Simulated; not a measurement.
# Charge state +1 of H_i (bond centre, by F) in ScF3 (Pm-3m), part 2 of 2

One charge state (+1) of a hydrogen interstitial in ScF3 (Pm-3m), run in a cell of 48 host atoms with 1 H put in.

Plane-wave PAW DFT, LDA; relaxation and single points of a defect supercell at fixed charge in a uniform background.

So far. Step 2 (Geometry, LDA): Among the atoms that came to bonding distance: F46–H49 1.08 Å (from 2.22).

## Step 3: Levels and charges at this geometry

Level of this step: plane-wave PAW DFT, LDA; single point of a charged defect supercell on the structure relaxed with LDA.

This run also reports how far each state near the gap is spread.

qp1.point/input.yaml reads:

```yaml
crystal:
  checkpoint: "../qp1.relax_smeared.run"
  host: checkpoint
total_charge: 1
basis:
  ecutwfc: 700
  xc_grid: 2
hamiltonian:
  xc: lda
kpoints:
  mp_grid: { grid: [1, 1, 1] }
scf:
  occupations: { method: fermi_dirac, width: 0.01 }
  max_iter: 80
output:
  forces: true
  eigenvalues: true
  charged_corrections:
    epsilon: 2.25
    static_epsilon: 8.33
    defect_position: [0.499517, 0.250483, 0.500241]
  eigenstates: { localisation: true }
  populations: true
  band_densities: [{ bands: [v1, v1] }, { bands: [c1, c1] }]
  write_density: true
  write_potential: true
  volumetric_format: npy
  elf: true
checkpoint:
  write: "../qp1.point.run"
  compress: false
  write_wavefunctions: false
  write_every: 100000
```

Started as:

```
$ dft run input.yaml --threads 4 --pin off --max-ram 7536MiB --backend cpu --events-out ev --progress --plain --runs-dir out
```

Numbers of over 12 decimals in the logs are rounded to 6 here.

What it wrote:

```text
[...]
crystal.checkpoint: the structure is that of <dir>, a `relax` run, at its step 17: its result, under lda at a charge of 1 e; 49 atoms read, 0 with a starting moment; no density is read with it (checkpoint.read); crystal.structure_sha256 for this input is
[...]
Crystal: 49 atoms, lattice volume = 752.610 Å³
Basis set: ecut = 700 eV, 31623 PW (Γ), exchange–correlation on 160×160×200 points (8 copies of the dense FFT grid, shifted against one another)
Bands: 241, of which v1, the nominal top of the filled ones, is band 192 counted from 1 (191 counted from 0)
Symmetry: 1 space group operations
[...]
k-points: 1
[...]
SCF iter   1: F=—  HF=-53752.603518 eV  |F-HF|=—  |Δ(HF+E_count)|=         —  Δρ=1.14e-2  dr2=8.25e-1  ethr=1.77e-3  ⟨swp⟩=5.0  Hψ=792  notcnv=0  defer=17
[...]
SCF iter   9: F=-53752.388503 eV  HF=-53752.388503 eV  |F-HF|=3.47e-8  |Δ(HF+E_count)|=   1.81e-7  Δρ=1.65e-6  dr2=2.21e-8  ethr=2.60e-11  ⟨swp⟩=15.0  Hψ=1741  notcnv=0
SCF 1 converged in 9 iterations: F = -53752.388503 eV  dr2 = 2.21e-8
[...]
SCF converged after 9 iterations
Free energy (F): -53752.388503 eV
[...]
Internal energy: -53752.388503 eV  (E = F + TS)
E sigma→0 (E₀):  -53752.388503 eV
Fermi energy:    2.784302 eV
[...]
--- Forces (eV/Å), atoms counted from 1 ---
  atom   1  Sc     0.00152942     0.00358632    -0.00155402
  atom   2  Sc    -0.00138944    -0.00201046     0.00087585
  [... 2 atoms left out ...]
  atom   5  Sc    -0.00226971     0.00203403    -0.00285980
  [... 8 atoms left out ...]
  atom  14  F     -0.00114298    -0.00291150     0.00455392
  [... 5 atoms left out ...]
  atom  20  F      0.00277676    -0.00156179    -0.00080223
  [... 7 atoms left out ...]
  atom  28  Sc     0.00141268    -0.00290466     0.00078092
  [... 5 atoms left out ...]
  atom  34  F     -0.00078905    -0.00143296     0.00026564
  [... 1 atom left out ...]
  atom  36  F      0.00141501     0.00057593     0.00166805
  atom  37  F     -0.00083204     0.00110118     0.00081476
  [... 5 atoms left out ...]
  atom  43  F      0.00011860    -0.00016832     0.00017041
  [... 2 atoms left out ...]
  atom  46  F     -0.00570319     0.00628444     0.00387118
  [... 2 atoms left out ...]
  atom  49  H      0.00247476    -0.00262616    -0.00253202
  max |Σ_I F_I| component: 1.01e-5 eV/Å
--- Charged-cell corrections in eV (Makov–Payne, q = +1.000 e, ε = 2.250 of the electrons, 8.330 with the ions) ---
[...]
E_corr1          = +0.992460  (monopole, q²α_M/2εL)
  F Makov-Payne    = n/a  (the rows are of the electrons' constant alone; dft place-levels tells what screens the charge)
[...]
--- Band table (eV) ---
[...]
--- Löwdin populations: 49 sites ---
  site symbol       q [e]
     0     Sc      9.5970
     1     Sc      9.6023
  [... 2 atoms left out ...]
     4     Sc      9.6028
  [... 8 atoms left out ...]
    13      F      7.4276
  [... 5 atoms left out ...]
    19      F      7.4328
  [... 7 atoms left out ...]
    27     Sc      9.5951
  [... 5 atoms left out ...]
    33      F      7.4352
  [... 1 atom left out ...]
    35      F      7.4347
    36      F      7.4008
  [... 5 atoms left out ...]
    42      F      7.3959
  [... 2 atoms left out ...]
    45      F      7.3939
  [... 2 atoms left out ...]
    48      H      0.5400
  spilling = 0.002332 (of n_electrons = 384.000000)
--- Band densities, each state counted as filled ---
  window                                       electrons  max residual (eV)  cut levels
  bands: [v1, v1]                               2.000000            6.8e-10           0
  bands: [c1, c1]                               2.000000             1.1e-4           0
```

The job ended after 6.5 s (4 threads of Intel Xeon 6975P-C (Granite Rapids), shared host; peak memory 1.5 GiB; 22 s of CPU time).

States next to the filling edge at the first k-point, on the run's own zero (eigenstates.tsv). The participation number counts the atoms that a state is spread over, of 49; bands count from 0.

```csv
spin,band,energy (eV),occupation,participation,largest share on,share
both,186,-0.478,2.00,19.2,F19,0.09
both,187,-0.463,2.00,14.0,F22,0.15
both,188,-0.446,2.00,14.4,F7,0.17
both,189,-0.408,2.00,14.8,F19,0.11
both,190,-0.379,2.00,10.9,F40,0.14
both,191,-0.373,2.00,9.8,F17,0.17
both,192,5.937,0.00,7.7,Sc28,0.26
both,193,5.992,0.00,11.7,Sc28,0.21
both,194,6.086,0.00,15.8,Sc28,0.14
both,195,6.128,0.00,8.9,Sc25,0.18
both,196,6.289,0.00,4.3,Sc28,0.46
```

Under LDA at the zone centre alone, the highest filled state is spread over 10 of 49 atoms, and the lowest empty one, 6.31 eV above it, is spread over 8 of 49 atoms.

Löwdin populations of the atoms near the centre, and their excess over far atoms of the same element, which can also hold differences between inequivalent host sites (the log counts sites from 0):

```csv
atom,distance from the centre (Å),electrons,excess
F14,1.00,7.428,-0.001
Sc28,1.16,9.595,-0.005
H49,1.51,0.540,-
F46,2.05,7.394,-0.035
F34,2.18,7.435,0.006
F36,2.19,7.435,0.006
F43,2.32,7.396,-0.033
Sc5,2.99,9.603,0.003
```

Smooth density of the highest filled band in the bc plane at fractional x = 0.500, through the centre, with atoms of Sc and F within 0.45 Å of it.

Values in units of 1e-2 Å⁻³, 13 rows by 16 columns, each cell a mean:
```
0.3 0.0 0.0 0.0 0.2 0.9 0.0 0.0 0.0 0.0 0.0 0.0 0.0 0.0 0.0 0.1
0.0 0.0 0.0 0.0 0.1 1.2 0.2 0.0 0.0 0.0 0.3 0.1 0.0 0.0 0.0 0.0
0.0 0.0 0.0 0.0 0.0 0.0 0.0 0.0 0.0 0.0 0.3 0.1 0.0 0.0 0.0 0.0
0.0 0.0 0.0 0.0 0.0 0.0 0.0 0.0 0.0 0.0 0.0 0.0 0.0 0.0 0.0 0.0
0.0 0.0 0.0 0.0 0.0 0.0 0.0 0.0 0.0 0.0 0.0 0.0 0.0 0.0 0.0 0.0
0.0 0.0 0.0 0.0 0.0 0.0 0.0 0.0 0.0 0.0 0.0 0.0 0.0 0.0 0.0 0.0
0.1 0.0 0.0 0.0 0.0 0.0 0.0 0.0 0.0 0.0 0.0 0.0 0.0 0.0 0.0 0.0
0.0 0.0 0.0 0.0 0.0 0.0 0.0 0.0 0.0 0.0 0.0 0.0 0.0 0.0 0.0 0.0
0.0 0.0 0.0 0.0 0.0 0.0 0.0 0.0 0.0 0.0 0.0 0.0 0.0 0.0 0.0 0.0
1.8 0.0 0.0 0.0 0.0 0.0 0.0 0.0 0.0 0.0 0.0 0.0 0.0 0.0 0.0 1.1
0.1 0.0 0.0 0.0 0.0 0.3 0.0 0.0 0.0 0.0 0.0 0.0 0.0 0.0 0.0 0.1
0.0 0.0 0.0 0.0 0.0 0.0 0.0 0.0 0.0 0.0 0.0 0.0 0.0 0.0 0.0 0.0
0.7 0.0 0.0 0.0 0.0 0.0 0.0 0.0 0.0 0.0 0.0 0.0 0.0 0.0 0.0 0.4
```
Columns run along b (8.9 Å), rows up along c (11.2 Å). Atoms in or near the plane, at fractional coordinates: Sc at (0.17, 0.09), Sc at (0.50, 0.25), Sc at (0.83, 0.42), F at (0.33, 0.17), F at (0.66, 0.34), F at (0.00, 0.00), F at (0.00, 0.25), F at (0.31, 0.42), F at (0.67, 0.09), Sc at (0.16, 0.60), Sc at (0.51, 0.75), Sc at (0.83, 0.92), F at (0.34, 0.67), F at (0.67, 0.84) and more.

Smooth density of the lowest empty band in the bc plane at fractional x = 0.500, through the centre, with atoms of Sc and F within 0.45 Å of it.

Values in Å⁻³, 13 rows by 16 columns, each cell a mean:
```
0.00 0.00 0.01 0.01 0.00 0.00 0.00 0.00 0.00 0.00 0.01 0.04 0.10 0.14 0.05 0.01
0.01 0.00 0.00 0.00 0.00 0.00 0.00 0.01 0.01 0.00 0.00 0.00 0.03 0.13 0.08 0.03
0.01 0.00 0.00 0.00 0.00 0.01 0.04 0.07 0.08 0.01 0.00 0.00 0.01 0.02 0.01 0.00
0.00 0.01 0.03 0.01 0.00 0.01 0.02 0.07 0.13 0.08 0.02 0.00 0.00 0.00 0.00 0.01
0.04 0.09 0.17 0.06 0.01 0.01 0.00 0.02 0.03 0.01 0.00 0.00 0.00 0.00 0.00 0.01
0.01 0.05 0.26 0.23 0.10 0.01 0.00 0.00 0.00 0.00 0.00 0.00 0.00 0.01 0.00 0.00
0.01 0.01 0.07 0.04 0.01 0.01 0.00 0.00 0.00 0.00 0.00 0.02 0.03 0.09 0.03 0.01
0.01 0.00 0.00 0.00 0.00 0.00 0.00 0.00 0.00 0.00 0.00 0.02 0.09 0.15 0.09 0.02
0.00 0.00 0.00 0.00 0.00 0.01 0.01 0.04 0.06 0.00 0.00 0.00 0.02 0.07 0.02 0.01
0.00 0.00 0.00 0.00 0.00 0.01 0.06 0.13 0.15 0.07 0.01 0.00 0.00 0.00 0.00 0.00
0.00 0.01 0.03 0.01 0.00 0.00 0.00 0.04 0.10 0.04 0.02 0.00 0.00 0.00 0.00 0.00
0.02 0.06 0.10 0.07 0.02 0.01 0.00 0.00 0.01 0.00 0.00 0.00 0.00 0.00 0.00 0.00
0.00 0.01 0.06 0.06 0.03 0.01 0.00 0.00 0.00 0.00 0.00 0.00 0.01 0.03 0.01 0.00
```
Columns run along b (8.9 Å), rows up along c (11.2 Å). Atoms in or near the plane, at fractional coordinates: Sc at (0.17, 0.09), Sc at (0.50, 0.25), Sc at (0.83, 0.42), F at (0.33, 0.17), F at (0.66, 0.34), F at (0.00, 0.00), F at (0.00, 0.25), F at (0.31, 0.42), F at (0.67, 0.09), Sc at (0.16, 0.60), Sc at (0.51, 0.75), Sc at (0.83, 0.92), F at (0.34, 0.67), F at (0.67, 0.84) and more.

ELF in the bc plane at fractional x = 0.500, through the centre, with atoms of Sc and F within 0.45 Å of it. It is the smooth field of the valence electrons, not physical close to the nuclei.

Values, 13 rows by 16 columns, each cell a mean:
```
0.73 0.67 0.13 0.25 0.71 0.72 0.65 0.18 0.04 0.20 0.20 0.18 0.64 0.50 0.45 0.53
0.18 0.15 0.03 0.16 0.62 0.72 0.66 0.22 0.14 0.69 0.73 0.56 0.42 0.53 0.55 0.14
0.69 0.41 0.05 0.04 0.12 0.15 0.27 0.57 0.49 0.42 0.68 0.76 0.49 0.08 0.40 0.70
0.71 0.58 0.11 0.29 0.71 0.65 0.37 0.54 0.54 0.50 0.13 0.24 0.15 0.03 0.39 0.72
0.20 0.44 0.52 0.39 0.61 0.69 0.75 0.26 0.17 0.43 0.64 0.58 0.22 0.01 0.05 0.17
0.50 0.43 0.56 0.64 0.20 0.33 0.40 0.16 0.09 0.61 0.70 0.74 0.54 0.07 0.41 0.68
0.67 0.66 0.19 0.21 0.45 0.53 0.28 0.03 0.02 0.10 0.29 0.31 0.40 0.40 0.36 0.71
0.47 0.46 0.11 0.24 0.75 0.79 0.73 0.18 0.16 0.58 0.59 0.31 0.58 0.41 0.62 0.24
0.37 0.14 0.01 0.03 0.20 0.36 0.28 0.33 0.28 0.60 0.67 0.74 0.37 0.34 0.37 0.38
0.70 0.64 0.10 0.22 0.51 0.40 0.33 0.60 0.45 0.47 0.39 0.57 0.33 0.06 0.55 0.74
0.58 0.39 0.22 0.30 0.75 0.66 0.62 0.36 0.47 0.37 0.29 0.22 0.05 0.01 0.17 0.50
0.16 0.53 0.50 0.54 0.36 0.61 0.66 0.25 0.12 0.66 0.73 0.75 0.41 0.04 0.21 0.32
0.67 0.43 0.47 0.54 0.27 0.18 0.11 0.03 0.04 0.34 0.63 0.59 0.31 0.12 0.50 0.76
```
Columns run along b (8.9 Å), rows up along c (11.2 Å). Atoms in or near the plane, at fractional coordinates: Sc at (0.17, 0.09), Sc at (0.50, 0.25), Sc at (0.83, 0.42), F at (0.33, 0.17), F at (0.66, 0.34), F at (0.00, 0.00), F at (0.00, 0.25), F at (0.31, 0.42), F at (0.67, 0.09), Sc at (0.16, 0.60), Sc at (0.51, 0.75), Sc at (0.83, 0.92), F at (0.34, 0.67), F at (0.67, 0.84) and more.

From the caveats of place-levels on the LDA run of this state at the zone centre alone, each cut to its opening words:

- charge +1: it parts from the run at its places by a charge that spreads by about 3.7 Å along one vector (1.4 Å or more is wide), by its potential at epsilon 2.25, taken [...]
- charge +1: its only k-point is the zone centre, where a defect's energies can be off by tenths of an eV or more
- charge +1: its alignment with the host at atomic sites is doubtful: the mean over the far sites moves by -0.0649 eV from their farther parts to their nearer, more than [...]
- charge +1: its displacements don't fall off away from the defect: farther atoms stand 0.055 Å off the host's places

## Step 4: Outcome

```
charge                                                                 : +1
total moment                                                           : none, the run has no spin polarisation
energy gained in the first finished relaxation of this state as set up : 14.60 eV, from the start as set up
largest displacement from the places given at the start                : 1.52 Å
neighbours of H49                                                      : F 1.08, F 1.25, Sc 2.25, F 2.51, F 2.77, F 2.79, F 2.82 Å
highest filled state at the first k-point                              : spread over 10 of 49 atoms
lowest empty state at the first k-point                                : 6.31 eV above it, spread over 8 of 49 atoms
```

**Reading.** At charge +1 the cell relaxes by 14.60 eV from its start (a figure that depends in part on that start) in its first finished relaxation; after the last one (LDA) atoms stand up to 1.52 Å from the places given at the start; at the first k-point the highest filled state is spread over 10 of 49 atoms and the lowest empty one lies 6.31 eV above it. place-levels (LDA) holds charge +1 at 0 μB. The energy fell by 14.603 eV from the randomly displaced start; against the sites as typed, H49 ends farthest off, by 1.52 Å, once the mean shift is taken out. H49 ends 1.51 Å from where it was put, so the defect's name tells the start alone. Against a neutral run at the same places, place-levels reads the difference in charge as wide (3.65 Å where it is widest against the cell, wide from 1.38 Å); the carrier so read can be that of either run. What this leaves open: sampling at the zone centre alone can move energies of charged and open-shell states by tenths of an eV or more in cells of this size; the images are only 8.9 Å apart; LDA makes the gap too small and tends to spread out bound carriers.

[Logs are printed without paths, hosts, clocks, repeated set-up lines and the standing remarks that a program may print on its own settings, such as how far it seeks lower states.]

[Hosts, paths, dates, database ids (printed as entryN), source tags and the programs' standing remarks are cut or masked in the printed files.]

[A defect's name tells the site on which it was built; relaxed atoms can leave that site.]

[For some hosts the program warned that the k-mesh of the response run may be too coarse for force constants and the static dielectric constant; such warnings are not shown here.]
